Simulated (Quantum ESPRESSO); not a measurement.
# GaP (F-43m): converging a phonon run, part 2 of 7

Wanted: convergence of the phonon frequencies of GaP (F-43m).

Quantum ESPRESSO 7.5; DFT LDA, scalar-relativistic, plane waves, PseudoDojo norm-conserving pseudopotentials.

So far, gap on the k-mesh (eV): step 2 (a first look) 1.50; step 3 (relaxation) 1.41; step 4 (ground state) 1.39. The relaxed cell has a = 5.387 Å (conventional setting).

## Step 5: Linear response at Γ

At q = 0 one unit cell holds all displacements; symmetry groups them into irreducible representations that are solved one by one. The response to a field gives ε∞ and the Born charges, which polar modes need.

Input file ph.in:

```
phonons
&inputph
   prefix = 'x'
   outdir = './tmp'
   fildyn = 'g.dyn'
   tr2_ph = 1.0d-18
   epsil = .true.
/
0.000000000000 0.000000000000 0.000000000000
```

Command:

```console
> OMP_NUM_THREADS=1 mpirun -n 8 ph.x -nk 8 -in ph.in > ph.out
```

What it wrote:

```text
[banners, grids, parts of the stress and lines that vanish by symmetry left out]
[banner, memory and clock lines left out]
Program PHONON v.7.5

     ./tmp/x.save/

     IMPORTANT: XC functional enforced from input :
     Exchange-correlation= PW
                           (   1   4   0   0   0   0   0)
     Any further DFT definition will be discarded
     Please, verify this is what you really want

     G-vector sticks info

     Reading collected, re-writing distributed wavefunctions in ./tmp/

     Number and degeneracy of irreps per q-point
       N         xq(1)         xq(2)         xq(3)   N irreps
       1   0.000000000   0.000000000   0.000000000       2
        3   3

     Calculation of q =    0.0000000   0.0000000   0.0000000

     phonons

     bravais-lattice index     =            2
     lattice parameter (alat)  =      10.1806  a.u.
     unit-cell volume          =     263.7900 (a.u.)^3
     number of atoms/cell      =            2
     number of atomic types    =            2
     kinetic-energy cut-off    =      80.0000  Ry
     charge density cut-off    =     320.0000  Ry
     convergence threshold     =      1.0E-18
     beta                      =       0.7000
     number of iterations used =            4
     Exchange-correlation= PW
                           (   1   4   0   0   0   0   0)

     celldm(1)=   10.18059  celldm(2)=    0.00000  celldm(3)=    0.00000
     celldm(4)=    0.00000  celldm(5)=    0.00000  celldm(6)=    0.00000

     crystal axes: (cart. coord. in units of alat)
               a(1) = ( -0.5000  0.0000  0.5000 )
               a(2) = (  0.0000  0.5000  0.5000 )
               a(3) = ( -0.5000  0.5000  0.0000 )

     reciprocal axes: (cart. coord. in units 2 pi/alat)
               b(1) = ( -1.0000 -1.0000  1.0000 )
               b(2) = (  1.0000  1.0000  1.0000 )
               b(3) = ( -1.0000  1.0000 -1.0000 )

     Atoms inside the unit cell:

     Cartesian axes

     site n.  atom      mass           positions (alat units)
        1  Ga     69.7230   tau(    1) = (    0.00000    0.00000    0.00000  )
        2  P      30.9738   tau(    2) = (   -0.25000    0.25000    0.25000  )

     Computing dynamical matrix for
                    q = (   0.0000000   0.0000000   0.0000000 )

     25 Sym.Ops. (with q -> -q+G )

     G cutoff =  840.1094  (  25605 G-vectors)     FFT grid: ( 45, 45, 45)
     number of k points=    72
                       cart. coord. in units 2pi/alat
        k(    1) = (   0.0000000   0.0000000   0.0000000), wk =   0.0011574
        k(    2) = (  -0.0833333   0.0833333  -0.0833333), wk =   0.0092593
        k(    3) = (  -0.1666667   0.1666667  -0.1666667), wk =   0.0092593
        [... further k-points left out ...]

     PseudoPot. # 1 for Ga read from file:
     ./pseudo/Ga.upf
     Pseudo is Norm-conserving + core correction, Zval = 13.0
     Using radial grid of 1858 points,  6 beta functions with:
                l(1) =   0
                l(2) =   0
                l(3) =   1
                l(4) =   1
                l(5) =   2
                l(6) =   2

     PseudoPot. # 2 for P  read from file:
     ./pseudo/P.upf
     Pseudo is Norm-conserving + core correction, Zval =  5.0
     Using radial grid of 1298 points,  6 beta functions with:
                l(1) =   0
                l(2) =   0
                l(3) =   1
                l(4) =   1
                l(5) =   2
                l(6) =   2

     Mode symmetry, T_d (-43m)  point group:

     Electric field:
     Dielectric constant
     Born effective charges as d Force / d E

     Atomic displacements:
     There are    2 irreducible representations

     Representation     1      3 modes -  To be done

     Representation     2      3 modes -  To be done

     Alpha used in Ewald sum =   2.8000

     Electric Fields Calculation

      iter #   1   av.it.:   8.5
      thresh= 1.000E-02 alpha_mix =  0.700 |ddv_scf|^2 =  8.274E-08

      iter #   2   av.it.:  16.7
      thresh= 2.876E-05 alpha_mix =  0.700 |ddv_scf|^2 =  6.123E-09

      iter #   3   av.it.:  16.6
      thresh= 7.825E-06 alpha_mix =  0.700 |ddv_scf|^2 =  4.971E-11

      iter #   4   av.it.:  17.6
      thresh= 7.051E-07 alpha_mix =  0.700 |ddv_scf|^2 =  5.166E-12

      iter #   5   av.it.:  17.2
      thresh= 2.273E-07 alpha_mix =  0.700 |ddv_scf|^2 =  1.505E-13

      iter #   6   av.it.:  15.8
      thresh= 3.879E-08 alpha_mix =  0.700 |ddv_scf|^2 =  2.688E-15

      iter #   7   av.it.:  16.8
      thresh= 5.184E-09 alpha_mix =  0.700 |ddv_scf|^2 =  7.363E-17

      iter #   8   av.it.:  17.5
      thresh= 8.581E-10 alpha_mix =  0.700 |ddv_scf|^2 =  8.556E-20

     End of electric fields calculation

          Dielectric constant in cartesian axis

          (      10.790166751       0.000000000       0.000000000 )
          (       0.000000000      10.790166751      -0.000000000 )
          (      -0.000000000      -0.000000000      10.790166751 )

          Effective charges (d Force / dE) in cartesian axis without acoustic sum rule applied (asr)

           atom    1  Ga    Mean Z*:        2.04569
      Ex  (        2.04569        0.00000        0.00000 )
      Ey  (        0.00000        2.04569       -0.00000 )
      Ez  (        0.00000       -0.00000        2.04569 )
           atom    2  P     Mean Z*:       -2.05630
      Ex  (       -2.05630        0.00000       -0.00000 )
      Ey  (        0.00000       -2.05630        0.00000 )
      Ez  (       -0.00000        0.00000       -2.05630 )

          Effective charges Sum: Mean:       -0.01061
             -0.01061        0.00000        0.00000
              0.00000       -0.01061        0.00000
              0.00000        0.00000       -0.01061

          Effective charges (d Force / dE) in cartesian axis with asr applied:
           atom    1  Ga    Mean Z*:        2.05099
      E*x (        2.05099        0.00000        0.00000 )
      E*y (       -0.00000        2.05099       -0.00000 )
      E*z (        0.00000       -0.00000        2.05099 )
           atom    2  P     Mean Z*:       -2.05099
      E*x (       -2.05099       -0.00000       -0.00000 )
      E*y (        0.00000       -2.05099        0.00000 )
      E*z (       -0.00000        0.00000       -2.05099 )

     Representation #   1 modes #   1   2   3

     Self-consistent Calculation

      iter #   1   av.it.:   7.8
      thresh= 1.000E-02 alpha_mix =  0.700 |ddv_scf|^2 =  4.595E-08

      iter #   2   av.it.:  16.9
      thresh= 2.144E-05 alpha_mix =  0.700 |ddv_scf|^2 =  3.736E-09

      iter #   3   av.it.:  16.9
      thresh= 6.113E-06 alpha_mix =  0.700 |ddv_scf|^2 =  6.073E-11

      iter #   4   av.it.:  17.4
      thresh= 7.793E-07 alpha_mix =  0.700 |ddv_scf|^2 =  6.774E-12

      iter #   5   av.it.:  17.3
      thresh= 2.603E-07 alpha_mix =  0.700 |ddv_scf|^2 =  2.447E-14

      iter #   6   av.it.:  17.0
      thresh= 1.564E-08 alpha_mix =  0.700 |ddv_scf|^2 =  1.755E-16

[...]
End of self-consistent calculation

     Convergence has been achieved

     Representation #   2 modes #   4   5   6

     Self-consistent Calculation

[...]
iter #   3   av.it.:  17.7
      thresh= 8.684E-05 alpha_mix =  0.700 |ddv_scf|^2 =  6.713E-10

      iter #   4   av.it.:  17.7
      thresh= 2.591E-06 alpha_mix =  0.700 |ddv_scf|^2 =  1.535E-11

      iter #   5   av.it.:  17.2
      thresh= 3.918E-07 alpha_mix =  0.700 |ddv_scf|^2 =  2.269E-13

      iter #   6   av.it.:  17.2
      thresh= 4.764E-08 alpha_mix =  0.700 |ddv_scf|^2 =  5.038E-15

      iter #   7   av.it.:  16.7
      thresh= 7.098E-09 alpha_mix =  0.700 |ddv_scf|^2 =  1.639E-16

      iter #   8   av.it.:  17.4
      thresh= 1.280E-09 alpha_mix =  0.700 |ddv_scf|^2 =  2.723E-18

      iter #   9   av.it.:  17.0
      thresh= 1.650E-10 alpha_mix =  0.700 |ddv_scf|^2 =  5.272E-20

     End of self-consistent calculation

     Convergence has been achieved

     Number of q in the star =    1
     List of q in the star:
          1   0.000000000   0.000000000   0.000000000

          Dielectric constant in cartesian axis

          (      10.790166751       0.000000000       0.000000000 )
          (       0.000000000      10.790166751      -0.000000000 )
          (      -0.000000000      -0.000000000      10.790166751 )

          Effective charges (d Force / dE) in cartesian axis without acoustic sum rule applied (asr)

           atom    1  Ga    Mean Z*:        2.04569
      Ex  (        2.04569        0.00000        0.00000 )
      Ey  (        0.00000        2.04569       -0.00000 )
      Ez  (        0.00000       -0.00000        2.04569 )
           atom    2  P     Mean Z*:       -2.05630
      Ex  (       -2.05630        0.00000       -0.00000 )
      Ey  (        0.00000       -2.05630        0.00000 )
      Ez  (       -0.00000        0.00000       -2.05630 )

          Effective charges Sum: Mean:       -0.01061
             -0.01061        0.00000        0.00000
              0.00000       -0.01061        0.00000
              0.00000        0.00000       -0.01061

          Effective charges (d Force / dE) in cartesian axis with asr applied:
           atom    1  Ga    Mean Z*:        2.05099
      E*x (        2.05099        0.00000        0.00000 )
      E*y (       -0.00000        2.05099       -0.00000 )
      E*z (        0.00000       -0.00000        2.05099 )
           atom    2  P     Mean Z*:       -2.05099
      E*x (       -2.05099       -0.00000       -0.00000 )
      E*y (        0.00000       -2.05099        0.00000 )
      E*z (       -0.00000        0.00000       -2.05099 )

     Diagonalizing the dynamical matrix

     q = (    0.000000000   0.000000000   0.000000000 )

 **************************************************************************
     freq (    1) =      -0.068971 [THz] =      -2.300627 [cm-1]
     freq (    2) =      -0.068971 [THz] =      -2.300627 [cm-1]
     freq (    3) =      -0.068971 [THz] =      -2.300627 [cm-1]
     freq (    4) =      10.947369 [THz] =     365.164915 [cm-1]
     freq (    5) =      10.947369 [THz] =     365.164915 [cm-1]
     freq (    6) =      10.947369 [THz] =     365.164915 [cm-1]
 **************************************************************************

     Mode symmetry, T_d (-43m)  point group:

     freq (   1-   3) =         -2.3  [cm-1]   --> T_2  G_15 P_4   I+R
     freq (   4-   6) =        365.2  [cm-1]   --> T_2  G_15 P_4   I+R
```

Wall time 6.6 min (8 MPI ranks of Intel Xeon at 2.70GHz, shared host).

This step gave:

- miss of the charge sum rule: 0.01061 e
- largest acoustic frequency at the zone centre before the sum rule: -2.3 cm⁻¹
- highest optical zone-centre mode (no LO-TO term): 365.2 cm⁻¹
- lowest optical zone-centre mode: 365.2 cm⁻¹
- mean high-frequency dielectric constant: 10.79
- largest Born charge in size (third of the trace): 2.056 e

Born charge (rows field, columns displacement), before the sum rule (e), principal values of the symmetric part by kind of site:

```csv
atom,atoms with these values,low,middle,high,mean
Ga1,1,2.05,2.05,2.05,2.05
P2,1,-2.06,-2.06,-2.06,-2.06
```

In full for P2:

```
-2.06  0.00  0.00
 0.00 -2.06  0.00
 0.00  0.00 -2.06
```

High-frequency dielectric tensor:

```
10.79  0.00  0.00
 0.00 10.79  0.00
 0.00  0.00 10.79
```

The acoustic modes at Γ come out as far as 2.3 cm⁻¹ from zero, where they should vanish, a small numerical error; the Born charges miss their sum rule by 0.011 e, which is good.

## Step 6: Zone-centre analysis

A rigid shift of the crystal must cost nothing, but grids and finite bases break this; the acoustic sum rule is imposed before the matrix is diagonalised again. With Born charges the intensities follow, and the static dielectric tensor.

Input file dynmat.in:

```
&input
   fildyn = 'g.dyn'
   asr = 'simple'
   fileig = 'dynmat.eig'
   lperm = .true.
/
```

Command:

```console
> dynmat.x -in dynmat.in > dynmat.out
```

What it wrote:

```text
[banner, memory and clock lines left out]
Program DYNMAT v.7.5

     Reading Dynamical Matrix from file g.dyn
     ...Force constants read
     ...epsilon and Z* read
     A direction for q was not specified:TO-LO splitting will be absent

     Polarizability (A^3 units)
     multiply by 0.234555 for Clausius-Mossotti correction
        30.453838    0.000000   -0.000000
         0.000000   30.453838   -0.000000
         0.000000   -0.000000   30.453838

     IR activities are in (D/A)^2/amu units

# mode   [cm-1]    [THz]      IR
    1     -0.00   -0.0000    0.0000
    2     -0.00   -0.0000    0.0000
    3     -0.00   -0.0000    0.0000
    4    365.17   10.9474    4.5252
    5    365.17   10.9474    4.5252
    6    365.17   10.9474    4.5252

Electronic dielectric permittivity tensor (relative, adimensional)
        10.790167    0.000000   -0.000000
         0.000000   10.790167   -0.000000
         0.000000   -0.000000   10.790167

 ... with zone-center polar mode contributions
        12.641780    0.000000    0.000000
         0.000000   12.641780    0.000000
         0.000000    0.000000   12.641780
```

Run time: 0.75 s. Hardware: 1 thread.

This step gave:

- mean static dielectric constant: 12.64

Unit eigenvectors of the mass-weighted matrix after the sum rule; no LO-TO term. The modes at Γ (shares of kinetic energy by element, %):

```csv
mode,frequency (cm⁻¹),symmetry,Ga %,P %
1,0.0,acoustic,69,31
2,0.0,acoustic,69,31
3,0.0,acoustic,69,31
4,365.2,T2,31,69
5,365.2,T2,31,69
6,365.2,T2,31,69
```

Displacements in mode 5 (365.2 cm⁻¹), the largest set to 1:
```
Ga1  0.00  0.00 -0.44
P2   0.00  0.00  1.00
```

Degenerate modes summed, no LO-TO term. Lines of the infrared spectrum (strongest = 100):

```csv
position (cm⁻¹),lines merged,label,"IR intensity, relative"
365,3,T2,100
```

Static dielectric tensor (ions relaxed, fixed cell):

```
12.64  0.00  0.00
 0.00 12.64  0.00
 0.00  0.00 12.64
```

The rule moves no optical mode by more than 0.1 cm⁻¹.

## Step 7: The LO-TO splitting (1 0 0)

A longitudinal polar mode sets up a macroscopic field that stiffens it; the term hangs on the direction from which q goes to zero.

Input file dynmat.in:

```
&input
   fildyn = 'g.dyn'
   asr = 'simple'
   fileig = 'dynmat.eig'
   q(1) = 1.0
   q(2) = 0.0
   q(3) = 0.0
/
```

Command:

```console
> dynmat.x -in dynmat.in > dynmat.out
```

What it wrote:

```text
[banner, memory and clock lines left out]
Program DYNMAT v.7.5

     Reading Dynamical Matrix from file g.dyn
     ...Force constants read
     ...epsilon and Z* read

     Polarizability (A^3 units)
     multiply by 0.234555 for Clausius-Mossotti correction
        30.453838    0.000000   -0.000000
         0.000000   30.453838   -0.000000
         0.000000   -0.000000   30.453838

     IR activities are in (D/A)^2/amu units

# mode   [cm-1]    [THz]      IR
    1     -0.00   -0.0000    0.0000
    2     -0.00   -0.0000    0.0000
    3      0.00    0.0000    0.0000
    4    365.17   10.9474    4.5252
    5    365.17   10.9474    4.5252
    6    395.26   11.8496    4.5252
```

It took 0.69 s on 1 thread.

Read from the output:

```
highest mode moved by the LO-TO term : 395.3 cm⁻¹
```

Zone-centre frequencies as printed; negative means imaginary. Modes:

```csv
mode,frequency (cm⁻¹)
1,0
2,0
3,0
4,365.2
5,365.2
6,395.3
```

The field moves one mode, from 365 to 395 cm⁻¹; the others stay.

## Step 8: Self-consistent run for the response, cutoff 28 Ry

Energy, stress and frequencies converge at unlike rates, so the cutoff is scanned on the frequencies themselves.

Input file scf.in:

```
&control
   calculation = 'scf'
   prefix = 'x'
   outdir = './tmp'
   pseudo_dir = './pseudo'
   tprnfor = .true.
   tstress = .true.
/
&system
   ibrav = 2
   celldm(1) = 10.18058646
   nat = 2
   ntyp = 2
   ecutwfc = 28.0
   occupations = 'fixed'
   nbnd = 11
/
&electrons
   conv_thr = 1.0d-12
   mixing_beta = 0.7
   electron_maxstep = 100
/
ATOMIC_SPECIES
 Ga     69.7230  Ga.upf
 P      30.9738  P.upf
ATOMIC_POSITIONS crystal
 Ga     0.000000000   0.000000000   0.000000000
 P      0.250000000   0.250000000   0.250000000
K_POINTS automatic
 12 12 12 0 0 0
```

Command:

```console
> OMP_NUM_THREADS=1 mpirun -n 8 pw.x -nk 8 -in scf.in > scf.out
```

What it wrote:

```text
[banners, grids, parts of the stress and lines that vanish by symmetry left out]
[banner, memory and clock lines left out]
Program PWSCF v.7.5

[...]
kinetic-energy cutoff     =      28.0000  Ry
     charge density cutoff     =     112.0000  Ry
     scf convergence threshold =      1.0E-12
[...]
Exchange-correlation= SLA  PW   NOGX NOGC
                           (   1   4   0   0   0   0   0)
[...]
24 Sym. Ops. (no inversion) found
[...]
number of k points=    72
[...]
End of self-consistent calculation
[...]
highest occupied, lowest unoccupied level (ev):     8.3272    8.7386
!    total energy              =    -155.88501576 Ry
[...]
convergence has been achieved in  13 iterations
[...]
atom    1 type  1   force =     0.00000000    0.00000000   -0.00000000
     atom    2 type  2   force =    -0.00000000   -0.00000000    0.00000000
     Total force =     0.000000     Total SCF correction =     0.000000
[...]
total   stress  (Ry/bohr**3)                   (kbar)     P=   -11551.12
[...]
XML data file, charge density, pseudopotentials, collected wavefunctions
```

Run time: 3.5 s. Hardware: 8 MPI ranks.

## Step 9: Linear response at Γ, cutoff 28 Ry

It starts from a fresh copy of the ground state of step 8.

Edit ph.in of step 5 so:

```diff
@@ -4,3 +4,3 @@
    outdir = './tmp'
-   fildyn = 'g.dyn'
+   fildyn = 's.dyn'
    tr2_ph = 1.0d-18
```

Command:

```console
> OMP_NUM_THREADS=1 mpirun -n 8 ph.x -nk 8 -in ph.in > ph.out
```

What it wrote:

```text
[banners, grids, parts of the stress and lines that vanish by symmetry left out]
[banner, memory and clock lines left out]
Program PHONON v.7.5

[...]
Exchange-correlation= PW
                           (   1   4   0   0   0   0   0)
[...]
kinetic-energy cut-off    =      28.0000  Ry
     charge density cut-off    =     112.0000  Ry
     convergence threshold     =      1.0E-18
[...]
Exchange-correlation= PW
                           (   1   4   0   0   0   0   0)
[...]
q = (   0.0000000   0.0000000   0.0000000 )
     25 Sym.Ops. (with q -> -q+G )
     G cutoff =  294.0383  (   5209 G-vectors)     FFT grid: ( 25, 25, 25)
     number of k points=    72
[...]
Mode symmetry, T_d (-43m)  point group:
[...]
Dielectric constant
[...]
End of electric fields calculation
          Dielectric constant in cartesian axis
          (      24.171226720      -0.000000000      -0.000000000 )
[...]
Ey  (        0.00000        3.73790        0.00000 )
      Ez  (        0.00000        0.00000        3.73790 )
           atom    2  P     Mean Z*:       -1.86280
      Ex  (       -1.86280        0.00000        0.00000 )
      Ey  (        0.00000       -1.86280       -0.00000 )
      Ez  (       -0.00000       -0.00000       -1.86280 )
          Effective charges Sum: Mean:        1.87510
[...]
Effective charges (d Force / dE) in cartesian axis with asr applied:
           atom    1  Ga    Mean Z*:        2.80035
[...]
atom    2  P     Mean Z*:       -2.80035
[...]
q = (    0.000000000   0.000000000   0.000000000 )
[...]
freq (    1) =      -0.161018 [THz] =      -5.370981 [cm-1]
     freq (    2) =      -0.161018 [THz] =      -5.370981 [cm-1]
     freq (    3) =      -0.161018 [THz] =      -5.370981 [cm-1]
     freq (    4) =       8.652295 [THz] =     288.609487 [cm-1]
     freq (    5) =       8.652295 [THz] =     288.609487 [cm-1]
     freq (    6) =       8.652295 [THz] =     288.609487 [cm-1]
[...]
Mode symmetry, T_d (-43m)  point group:
     freq (   1-   3) =         -5.4  [cm-1]   --> T_2  G_15 P_4   I+R
     freq (   4-   6) =        288.6  [cm-1]   --> T_2  G_15 P_4   I+R
```

The job ended after 38 s (8 MPI ranks).

## Step 10: Self-consistent run for the response, cutoff 40 Ry

Edit scf.in of step 8 so:

```diff
@@ -13,3 +13,3 @@
    ntyp = 2
-   ecutwfc = 28.0
+   ecutwfc = 40.0
    occupations = 'fixed'
```

Command:

```console
> OMP_NUM_THREADS=1 mpirun -n 8 pw.x -nk 8 -in scf.in > scf.out
```

What it wrote:

```text
[banners, grids, parts of the stress and lines that vanish by symmetry left out]
[banner, memory and clock lines left out]
Program PWSCF v.7.5

[...]
kinetic-energy cutoff     =      40.0000  Ry
     charge density cutoff     =     160.0000  Ry
     scf convergence threshold =      1.0E-12
[...]
Exchange-correlation= SLA  PW   NOGX NOGC
                           (   1   4   0   0   0   0   0)
[...]
24 Sym. Ops. (no inversion) found
[...]
number of k points=    72
[...]
End of self-consistent calculation
[...]
highest occupied, lowest unoccupied level (ev):     7.9495    9.3203
!    total energy              =    -164.19972895 Ry
[...]
convergence has been achieved in  11 iterations
[...]
atom    1 type  1   force =     0.00000000    0.00000000   -0.00000000
     atom    2 type  2   force =    -0.00000000   -0.00000000   -0.00000000
     Total force =     0.000000     Total SCF correction =     0.000000
[...]
total   stress  (Ry/bohr**3)                   (kbar)     P=    -5461.30
[...]
XML data file, charge density, pseudopotentials, collected wavefunctions
```

The job ended after 5.8 s (8 MPI ranks; 43 s of CPU time).

[end of part 2 of 7]

[Host names and launcher messages were left out of these logs when they were recorded.]

[Logs are printed without paths, hosts, clocks, repeated set-up lines and the standing remarks that a program may print on its own settings, such as how far it seeks lower states.]

[Hosts, paths, dates, database ids (printed as entryN), source tags and the programs' standing remarks are cut or masked in the printed files.]
